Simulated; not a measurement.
# Charge state 0 of Fe_Al in AlN (F-43m), part 2 of 2

How does the lattice of AlN (F-43m) respond to Fe_Al at charge 0, and which states lie at the filling edge? The model is a cell of 54 host atoms with 1 Al taken out and 1 Fe put in.

Plane-wave PAW DFT, r2SCAN; relaxation and single points of a defect supercell.

So far: Starting point; Geometry, r2SCAN.

## 3. Levels and charges at this geometry

Level of this step: plane-wave PAW DFT, r2SCAN; single point of a neutral defect supercell on the structure relaxed with r2SCAN; PAW set soft_1.

The relaxed structure is kept and the sampling changed to a 2×2×2 shifted mesh. This run also reports how far each state near the gap is spread, and the spin density at the nuclei.

The sampling is now a 2×2×2 shifted mesh.

q0_M5.point/input.yaml

```yaml
crystal:
  checkpoint: "../q0_M5.relax.run"
  host: checkpoint
basis:
  ecutwfc: 500
  xc_grid: 2
hamiltonian:
  xc: r2scan
  pseudopotentials: { kind: paw, paw: { folder: soft_1 } }
kpoints:
  mp_grid: { grid: [2, 2, 2], shift: [0.5, 0.5, 0.5] }
magnetization:
  spin_polarized: true
  initial_magnetization: 5
  spin_locking: { lock_magnetization: hard }
scf:
  occupations: { method: fermi_dirac, width: 0.01 }
  max_iter: 100
output:
  forces: true
  eigenvalues: true
  charged_corrections:
    epsilon: 4.64
    static_epsilon: 8.51
    defect_position: [0.333333, 0.666667, 0.666667]
  eigenstates: { localisation: true }
  populations: true
  efg: {}
checkpoint:
  read: "../q0_M5.relax.run"
  write: "../q0_M5.point.run"
  compress: false
  write_wavefunctions: false
  write_every: 100000
```

The run is started by

```bash
$ dft run input.yaml --threads 4 --pin off --max-ram 7536MiB --backend cpu --events-out ev --progress --plain --runs-dir out
```

Numbers of over 12 decimals in the logs are rounded to 6 here.

The log of the run:

```text
[...]
crystal.checkpoint: the structure is that of <dir>, a `relax` run, at its step 6: its result, under r2scan at a charge of 0 e; 54 atoms read, 1 with a starting moment; crystal.structure_sha256 for this input is
[...]
Crystal: 54 atoms, lattice volume = 563.102 Å³
Basis set: ecut = 500 eV, 14331 PW (Γ), exchange–correlation on 144×144×144 points (8 copies of the dense FFT grid, shifted against one another)
Bands: 171, of which v1, the nominal top of the filled ones, is band 115 counted from 1 (114 counted from 0)
Symmetry: 1 space group operations
[...]
k-points: 4 of 8 (time reversal used)
[...]
Stability of the state it starts from, as read at its close in the collinear treatment: not read, because the mixer in use, unlike msr1, does not test its closes by its own steps (another_mixer); its run was given moments
Starting moments: Σ|m| = 5 μB on 1 of 54 sites; this step starts from the density that it was given
[...]
SCF iter  10: F=-29009.778976 eV  HF=-29009.778976 eV  |F-HF|=7.23e-9  |Δ(HF+E_count)|=   3.26e-8  Δρ=1.57e-6 (↑1.49e-6 ↓1.57e-6)  dr2=3.77e-8  dr2_τ=4.98e-10  dr2_m=7.24e-10  M=5.000 μB ∫|m|=5.047 μB  ethr=4.37e-11  ⟨swp⟩=11.9  Hψ=5195  notcnv=0
SCF 1 converged in 10 iterations: F = -29009.778976 eV  dr2 = 3.77e-8
[...]
this state was not tested for a lower state beside it, because the mixer in use, unlike msr1, does not test its closes by its own steps (another_mixer; see scf.mixing.algorithm and scf.lower_state_search)
SCF converged after 10 iterations
Magnetization: 5.0000 μB (117.0000 up, 112.0000 down)
Absolute magnetization: 5.0474 μB (∫|ρ↑−ρ↓|, with the PAW one-centre terms)
[...]
Per-site moments (μB) at R_I (Å): [(4.562569699532136e-5, 0.779824), (-9.493687244929838e-5, 0.779807), (4.592818927490912e-5, 0.779814), [... 51 left out ...]
Free energy (F): -29009.778976 eV
[...]
Internal energy: -29009.778976 eV  (E = F + TS)
E sigma→0 (E₀):  -29009.778976 eV
Fermi energy:    8.733391 (↑ 9.490616, ↓ 8.285380) eV
[...]
--- Forces (eV/Å), atoms counted from 1 ---
  atom   1  Al     0.04942520     0.04097224     0.03955911
  atom   2  N     -0.04441904    -0.04229804    -0.04299715
  [... 10 atoms left out ...]
  atom  13  Al     0.04819432     0.00903696     0.01700525
  [... 4 atoms left out ...]
  atom  18  N     -0.09839496     0.01996855     0.02066512
  [... 6 atoms left out ...]
  atom  25  Al     0.00963998     0.04753435     0.01706484
  [... 3 atoms left out ...]
  atom  29  Al     0.04857152     0.03447106     0.04965341
  atom  30  N      0.02105492    -0.09938225     0.02067355
  atom  31  Al     0.05645610     0.05686433     0.01518301
  [... 2 atoms left out ...]
  atom  34  N      0.02084641     0.02000325    -0.09688416
  atom  35  Fe     0.00559918     0.00531701     0.00270062
  atom  36  N     -0.06202922    -0.06309811    -0.06150019
  [... 10 atoms left out ...]
  atom  47  Al     0.01621871     0.04813621     0.01027006
  [... 7 atoms left out ...]
  max |Σ_I F_I| component: 1.56e-2 eV/Å
--- PAW observables at the nuclei: V_zz in 10²¹ V/m², potentials from the cell's mean, atoms counted from 1 ---
  [... 24 lines on atoms farther from the defect left out ...]
  atom  13  Al V_zz =    -0.261748   η = 0.2901   by run symmetry: allowed
            electrostatic potential = -1231.020955 V   contact ρ = 10108.237498 e/Å³   contact ρ_s (e/Å³): all electrons +0.102809, valence +0.098385
  [... 8 lines on atoms farther from the defect left out ...]
  atom  18  N  V_zz =    +0.493958   η = 0.0922   by run symmetry: allowed
[...]
atom  25  Al V_zz =    -0.261725   η = 0.2861   by run symmetry: allowed
[...]
atom  29  Al V_zz =    +0.286963   η = 0.8572   by run symmetry: allowed
[...]
atom  30  N  V_zz =    +0.494359   η = 0.0943   by run symmetry: allowed
[...]
atom  31  Al V_zz =    +0.236004   η = 0.9002   by run symmetry: allowed
[...]
atom  34  N  V_zz =    +0.492427   η = 0.0904   by run symmetry: allowed
[...]
atom  35  Fe V_zz =    +0.179014   η = 0.0691   by run symmetry: allowed
[...]
atom  36  N  V_zz =    +0.522402   η = 0.0040   by run symmetry: allowed
[...]
atom  47  Al V_zz =    -0.261995   η = 0.2798   by run symmetry: allowed
[...]
--- Band table (eV; the first three rows and the last of 8) ---
[...]
[... further k-points left out ...]
--- Löwdin populations: 54 sites ---
  site symbol       q [e]    m [muB]
     0     Al      1.8891    -0.0003
     1      N      6.0466    -0.0001
  [... 10 atoms left out ...]
    12     Al      1.9074     0.0054
  [... 4 atoms left out ...]
    17      N      6.0583     0.2315
  [... 6 atoms left out ...]
    24     Al      1.9074     0.0054
  [... 3 atoms left out ...]
    28     Al      1.9066     0.0056
    29      N      6.0583     0.2314
    30     Al      1.9069     0.0055
  [... 2 atoms left out ...]
    33      N      6.0583     0.2315
    34     Fe     14.4949     3.8391
    35      N      6.0598     0.2292
  [... 10 atoms left out ...]
    46     Al      1.9074     0.0054
  [... 7 atoms left out ...]
  spilling = 0.007881 (of n_electrons = 229.000000)
```

The job ended after 86 s (4 threads of Arm Neoverse V2, shared host; peak memory 3.1 GiB).

Under r2SCAN at a 2×2×2 shifted mesh the largest force component on this structure is 0.10 eV/Å.

From eigenstates.tsv, first k-point; energies on the run's zero. The participation number counts the atoms that a state is spread over, of 54; bands count from 0.

```
spin  band  energy (eV)  occupation  participation  largest share on  share
down   106        6.446        1.00           26.3               N10   0.09
down   107        6.501        1.00           31.1               N14   0.04
down   108        6.559        1.00           32.5               N32   0.05
down   109        6.559        1.00           32.5               N24   0.05
down   110        6.763        1.00           30.1               N40   0.05
down   111        6.764        1.00           30.1               N44   0.05
down   112        9.808        0.00            1.5              Fe35   0.80
down   113        9.808        0.00            1.5              Fe35   0.80
down   114       10.166        0.00            2.5              Fe35   0.62
down   115       10.281        0.00            2.6              Fe35   0.61
down   116       10.281        0.00            2.6              Fe35   0.61
  up   111        6.591        1.00           27.0               N36   0.08
  up   112        6.726        1.00           26.5               N40   0.06
  up   113        6.726        1.00           26.5               N44   0.06
  up   114        7.408        1.00            5.5               N36   0.29
  up   115        7.660        1.00            6.2              Fe35   0.25
  up   116        7.660        1.00            6.2               N34   0.26
  up   117       12.020        0.00           50.1               Al9   0.03
  up   118       12.078        0.00           49.4              Al15   0.03
  up   119       12.078        0.00           49.4              Al11   0.03
  up   120       12.164        0.00           53.4               N10   0.02
  up   121       12.865        0.00           49.1              Al11   0.03
```

Under r2SCAN at the first k-point of a 2×2×2 shifted mesh, the highest filled state is spin up, spread over 6 of 54 atoms, and the lowest empty one, 2.15 eV above it, is spin down, spread over 2 of 54 atoms.

Valence electrons by atom (Löwdin), nearest atoms first, with the excess over far atoms of the same element, which can also hold differences between inequivalent host sites (the log counts sites from 0):

```
atom  distance from the centre (Å)  electrons  excess
Fe35                          0.01     14.495       -
 N30                          1.95      6.058   0.010
 N18                          1.96      6.058   0.009
 N36                          1.96      6.060   0.011
 N34                          1.96      6.058   0.009
Al25                          3.09      1.907   0.018
Al31                          3.09      1.907   0.018
Al13                          3.09      1.907   0.018
```

The largest moments in the atoms' spheres: Fe35 3.55, N34 0.14, N18 0.14, N30 0.14, N36 0.14, N20 0.01 μB.

Contact couplings A = (2/3) μ0 ge μB gN μN ρs / (2S h), for each element's most abundant magnetic isotope:

```
atom  isotope  distance from the centre (Å)  contact spin density (e/Å³)  A (MHz)
Fe35     57Fe                          0.01                        -2.22     -9.5
 N36      14N                          1.96                        0.479      4.6
 N18      14N                          1.96                        0.474      4.5
 N30      14N                          1.95                        0.474      4.5
 N34      14N                          1.96                        0.473      4.5
Al33     27Al                          3.10                        0.105      3.6
Al17     27Al                          3.10                        0.105      3.6
Al29     27Al                          3.10                        0.105      3.6
Al13     27Al                          3.09                        0.103      3.6
Al51     27Al                          3.10                        0.103      3.6
```

From the caveats of place-levels on the r2SCAN run of this state at a 2×2×2 shifted mesh, each cut to its opening words:

- charge 0 (5 μB): flagged: stability check not made

## 4. Results

```yaml
charge: 0
total_moment: 5.00 μB, locked in the input
energy_gained_in_the_first_finished_relaxation_of_this_state_as_set_up: 1.65 eV, from the randomly displaced start
largest_displacement_from_the_ideal_sites: 0.06 Å
neighbours_of_fe35: N 1.96, N 1.96, N 1.96, N 1.96, Al 3.10, Al 3.10, Al 3.10, Al 3.10, Al 3.10, Al 3.10, Al 3.10, Al 3.10, Al 3.10, Al 3.10 Å
move_of_fe35_off_its_site: 0.00 Å
highest_filled_state_at_the_first_k_point: spin up, spread over 6 of 54 atoms
lowest_empty_state_at_the_first_k_point: 2.15 eV above it, spin down, spread over 2 of 54 atoms
largest_moment_in_an_atom_s_sphere: 3.55 μB on Fe35
largest_contact_hyperfine_coupling: -9.5 MHz (57Fe, Fe35)
```

What this shows: At charge 0 the cell relaxes by 1.65 eV from its start (a figure that depends in part on that start) in its first finished relaxation; after the last one (r2SCAN) atoms stand up to 0.06 Å from the ideal sites; at the first k-point the highest filled state is spread over 6 of 54 atoms and the lowest empty one lies 2.15 eV above it. place-levels (r2SCAN) holds charge 0 at 5 μB (lowest), 3 μB (1.29 eV over the lowest) and 1 μB (1.56 eV over the lowest), and puts (+1/0) at 0.48 eV and (0/−1) at 3.32 eV above the valence top, with a gap of 3.92 eV. The energy fell by 1.646 eV from the randomly displaced start; against the sites as typed, N34 ends farthest off, by 0.06 Å, once the mean shift is taken out. What this leaves open: r2SCAN makes the gap too small and tends to spread out bound carriers.

[Logs are printed without paths, hosts, clocks, repeated set-up lines and the standing remarks that a program may print on its own settings, such as how far it seeks lower states.]

[Hosts, paths, dates, database ids (printed as entryN), source tags and the programs' standing remarks are cut or masked in the printed files.]

[A defect's name tells the site on which it was built; relaxed atoms can leave that site.]

[For some hosts the program warned that the k-mesh of the response run may be too coarse for force constants and the static dielectric constant; such warnings are not shown here.]
